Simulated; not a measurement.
# Second-order optical response of AlP

How strongly does AlP double the frequency of light? The cell comes from an older database entry, whose edges can differ from later determinations, mostly by under a per cent.

Program: an electronic-structure code. Level of theory: DFT, PBE, plane-wave PAW, default files, scalar-relativistic, independent-particle optical response without local fields. Results are calculated unless marked as measured.

The database entry behind the starting cell differs from later determinations by our own check (0.1 to 0.3 % short, probably kX units), so it need not match the best structure at ambient conditions.

## (1) Starting point

It takes space group F-43m (No. 216, cubic). Conventional cell: a = 5.451 Å, b = 5.451 Å, c = 5.451 Å, α = 90.00°, β = 90.00°, γ = 90.00°. Nearest to P lie 4 Al at 2.36 Å. Nearest to Al lie 4 P at 2.36 Å. Farther neighbours are not listed.

## (2) Ground state and bands

The self-consistent density comes first; it also tells whether there is a gap, which decides the occupations and the need for a Drude term.

This step: DFT, PBE, plane-wave PAW, default files, scalar-relativistic, ground state.

The input, input.yaml:

```yaml
crystal:
  lattice:
    - [0.0, 2.7255, 2.7255]
    - [2.7255, 0.0, 2.7255]
    - [2.7255, 2.7255, 0.0]
  atoms:
    - { symbol: P, position: [0.75, 0.75, 0.75] }
    - { symbol: Al, position: [0.0, 0.0, 0.0] }
kpoints:
  mp_grid: { grid: [7, 7, 7] }
  band_path:
    path:
      - [[0.0, 0.0, 0.0], [0.5, 0.0, 0.5], [0.5, 0.25, 0.75], [0.375, 0.375, 0.75], [0.0, 0.0, 0.0], [0.5, 0.5, 0.5], [0.625, 0.25, 0.625], [0.5, 0.25, 0.75], [0.5, 0.5, 0.5], [0.375, 0.375, 0.75]]
      - [[0.625, 0.25, 0.625], [0.5, 0.0, 0.5]]
    npoints: 6
scf:
  occupations: { method: fermi_dirac, width: 0.05 }
  n_extra_bands: 6
hamiltonian:
  xc: pbe
  pseudopotentials: { kind: paw }
output:
  forces: true
  stress: true
  populations: true
  write_bands: true
  write_density: true
  write_potential: true
  elf: true
  volumetric_format: npy
```

Run with:

```bash
> dft run input.yaml --threads 4 --pin off --max-ram 8192MiB --backend cpu --events-out ev --progress --plain --runs-dir out
```

Numbers of over 12 decimals in the logs are rounded to 6 here.

Output:

```text
[...]
Crystal: 2 atoms, lattice volume = 40.492 Å³
Basis set: ecut = 420 eV, 749 PW (Γ), exchange–correlation on 54×54×54 points (8 copies of the dense FFT grid, shifted against one another)
Bands: 10, of which v1, the nominal top of the filled ones, is band 4 counted from 1 (3 counted from 0)
[...]
Space group: F-43m (ITA 216), of the structure as read, at distance tolerance 3.4e-5 Å
k-points: 20 of 343 (time reversal used)
[...]
preconditioner: auto → none  [insulator: Δε(μ)=1.686 eV  Ē_g=11.510 eV  σ=0.050 eV  W_gap=1.00  n_scr=8 (ndim 8)  ℏωp=16.5 eV  f_vac=0.000  D(μ)=0.00/eV (n_scr^D=0)  ε∞_Penn≈3.1]
[...]
SCF 1 converged in 6 iterations: F = -1294.430775 eV  dr2 = 2.21e-9
[...]
SCF converged after 6 iterations
Free energy (F): -1294.430775 eV
[...]
Fermi energy:    5.931066 eV
[...]
```

It took 1.3 s on 4 threads of Arm Neoverse V1, shared host; peak memory 0.29 GiB; 2.9 s of CPU time.

Read-outs, printed or worked out from the files:

* free energy: -1294.4308 eV
* Fermi energy: 5.931 eV
* gap by band count: 1.700 eV
* electrons: 8
* symmetry operations: 24
* pressure: 2.751 GPa
* volume: 40.49 Å³
* gap on the path: 1.571 eV
* least direct gap on the path: 3.350 eV

There is a gap, 1.57 eV on the path. The cell is left with a pressure of 2.8 GPa, as it stands unrelaxed at this level.

## (3) Spectrum

The spectrum is a sum over vertical transitions between filled and empty bands at the fixed density, so many empty bands are needed.

This step: DFT, PBE, plane-wave PAW, default files, scalar-relativistic, independent-particle optical response without local fields.

input.yaml, the sections that differ from step 2:

```yaml
kpoints:
  mp_grid: { grid: [7, 7, 7] }
scf:
  occupations: { method: fixed }
output:
  optics:
    e_range: [0, 22]
    de: 0.05
    sigma: 0.15
    nscf_kmesh: { grid: [12, 12, 12] }
    bands: { spectra_wanted_up_to: 22 }
# crystal, hamiltonian: as in step 2
```

Output:

```text
[...]
Crystal: 2 atoms, lattice volume = 40.492 Å³
Basis set: ecut = 420 eV, 749 PW (Γ)
Bands: 8, of which v1, the nominal top of the filled ones, is band 4 counted from 1 (3 counted from 0)
Symmetry: 24 space group operations
[...]
k-points: 20 of 343 (time reversal used)
[...]
SCF iter   1: F=—  HF=-1294.430884 eV  |F-HF|=—  |Δ(HF+E_count)|=         —  Δρ=1.16e-3  dr2=8.75e-4  ethr=1.77e-3  ⟨swp⟩=5.2  Hψ=1171  notcnv=0  defer=35
[...]
SCF iter   7: F=-1294.430770 eV  HF=-1294.430770 eV  |F-HF|=2.05e-12  |Δ(HF+E_count)|=  5.75e-11  Δρ=9.38e-8  dr2=4.81e-12  ethr=1.00e-12  ⟨swp⟩=5.2  Hψ=1115  notcnv=0
SCF 1 converged in 7 iterations: F = -1294.430770 eV  dr2 = 4.81e-12
[...]
NSCF: frozen V_eff on 72 k-points
[...]
output.optics: what the bands over the 24 summed would add to eps1, eps2 and the energy-loss function is held between a lower and an upper bound (7 Lanczos steps). eps1, eps2 and their loss function (loss_summed_bands) are given on every row as the summed bands alone make them. Along an axis, on a row where the two bounds hold the loss function to about 1 % of the greater of itself and 0.5 % of |1/eps|, its cell (loss_completed) is given, with the completed eps1 and eps2 that it is formed of (a cell that is left empty reads nan in the table and null in the record). The two bounds hold it so along every axis on all 441 rows up to 22.000 eV. [rest of the remark cut]
SCF converged after 7 iterations
Free energy (F): -1294.430770 eV
[...]
Internal energy: -1294.430770 eV  (E = F + TS)
E sigma→0 (E₀):  -1294.430770 eV
Fermi energy:    5.093856 eV
[...]
--- Band table (eV; the first three rows and the last of 20) ---
[...]
```

Elapsed: 4.9 s, on 4 threads; peak memory 0.48 GiB; 18 s of CPU time.

Read-outs, printed or worked out from the files:

* electronic dielectric constant ε∞, mean over x, y and z (by symmetry where fewer were run): 8.706
* absorption onset, first axis (α over 10⁴ cm⁻¹, or the direct gap if that lies higher): 3.379 eV
* main peak of Im epsilon, first axis: 4.525 eV
* centre of weight of the strongest loss peak in the window: 17.03 eV
* photocurrent from vertical transitions in a film 500 nm thick on a perfect mirror (two passes), AM1.5G, no front reflection, all carriers collected: 0.6376 mA/cm²
* least direct gap on the mesh: 3.350 eV
* bands summed: 24
* spectra valid up to: 27.60 eV
* program's estimate of the k-sum error in Im epsilon: 0.07 %
* electrons in the f-sum: 7.071

The Im ε, any direction by photon energy; read off at these points:

| photon energy (eV) | Im ε, any direction |
| --- | --- |
| 3.0 | 7.3e-5 |
| 3.5 | 1.05 |
| 4.0 | 16.8 |
| 4.5 | 37.6 |
| 5.0 | 16.0 |
| 5.5 | 17.0 |
| 6.0 | 9.91 |
| 6.5 | 7.10 |
| 7.0 | 5.15 |
| 7.5 | 3.88 |
| 8.0 | 3.14 |
| 8.5 | 2.38 |
| 9.0 | 2.07 |
| 9.5 | 1.52 |
| 10.0 | 1.25 |
| 10.5 | 1.00 |
| 11.0 | 0.730 |
| 11.5 | 0.549 |
| 12.0 | 0.519 |
| 12.5 | 0.452 |
| 13.0 | 0.354 |
| 13.5 | 0.301 |
| 14.0 | 0.258 |
| 14.5 | 0.256 |
| 15.0 | 0.255 |
| 15.5 | 0.231 |
| 16.0 | 0.197 |
| 16.5 | 0.169 |
| 17.0 | 0.145 |
| 17.5 | 0.114 |
| 18.0 | 0.112 |
| 18.5 | 0.0866 |
| 19.0 | 0.0714 |
| 19.5 | 0.0640 |
| 20.0 | 0.0565 |
| 20.5 | 0.0598 |
| 21.0 | 0.0542 |
| 21.5 | 0.0504 |
| 22.0 | 0.0523 |

## (4) Second-order susceptibility

Perturbation theory gives the static χ(2) as a third derivative of the energy, with local fields and without empty bands; it vanishes with a centre of inversion.

This step: DFT, PBE, plane-wave PAW, default files, scalar-relativistic, static second-order response by perturbation theory.

input.yaml, the sections that differ from step 3:

```yaml
dielectric:
  raman: true
# crystal, kpoints, scf, hamiltonian: as in step 3
# output: removed
```

Output:

```text
[...]
Crystal: 2 atoms, lattice volume = 40.492 Å³
Basis set: ecut = 420 eV, 749 PW (Γ), exchange–correlation on 54×54×54 points (8 copies of the dense FFT grid, shifted against one another)
Bands: 8, of which v1, the nominal top of the filled ones, is band 4 counted from 1 (3 counted from 0)
[...]
k-points: 64 of 343 (irreducible under 4 space group operations, time reversal used)
[...]
SCF 1 converged in 7 iterations: F = -1294.430775 eV  dr2 = 6.81e-12
[...]
DFPT response loops at Γ: preconditioner auto → none (the input reference at scf.mixing.eps_inf says where Resta's filter doesn't serve); β = 0.50; Broyden in place of MSR1
[...]
Bands: 5, of which v1, the nominal top of the filled ones, is band 4 counted from 1 (3 counted from 0)
k-points: 110
[...]
SCF 1 converged in 5 iterations: F = -1294.430937 eV  dr2 = 3.02e-12
[...]
SCF converged after 7 iterations
Free energy (F): -1294.430775 eV
[...]
Fermi energy:    5.093891 eV
[...]
ε∞ (high-frequency dielectric tensor):
[...]
solved inside a basis spanned on kpoints, on 10×10×10 k-points transformed towards the longest dipole: ε∞ is read to err by 3.0e-2, Z* by 1.4e-2 e (field_mesh: kpoints solves on kpoints); Z* is corrected for what the basis lacks
[...]
```

Elapsed: 44 s, on 4 threads; peak memory 0.62 GiB.

This step gave:

| Item | Value |
| --- | --- |
| largest chi(2) component at low energy | 40.70 pm/V |

Static second-order susceptibility; symmetry ties some of these components together. Chi2, by row:

| component | χ(2) (pm/V) | d (pm/V) |
| --- | --- | --- |
| xyz | -40.7 | -20.35 |

## (5) What came out

```json
{"gap on the path": "1.57 eV", "least direct gap on the path": "3.35 eV", "electronic dielectric constant ε∞, mean over x, y and z (by symmetry where fewer were run) (independent particles)": "8.71", "absorption onset, first axis (α over 10⁴ cm⁻¹, or the direct gap if that lies higher)": "3.38 eV", "main peak of Im epsilon, first axis": "4.52 eV", "centre of weight of the strongest loss peak in the window, first axis": "17.0 eV", "photocurrent from vertical transitions in a film 500 nm thick on a perfect mirror (two passes), AM1.5G, no front reflection, all carriers collected": "0.638 mA/cm²", "largest chi(2) component at low energy (second-order susceptibility)": "40.7 pm/V"}
```

What this shows: The largest component at low energy is 40.7 pm/V. In the base spectrum excitons and phonon-assisted transitions are missing, and so are local fields; PBE gaps are as a rule too small, which pulls the onset down and ε∞ up. In the base run ε includes the program's bounded estimate of what the bands above those summed add.

[Logs are printed without paths, hosts, clocks, repeated set-up lines and the standing remarks that a program may print on its own settings, such as how far it seeks lower states.]

[Hosts, paths, dates, database ids (printed as entryN), source tags and the programs' standing remarks are cut or masked in the printed files.]
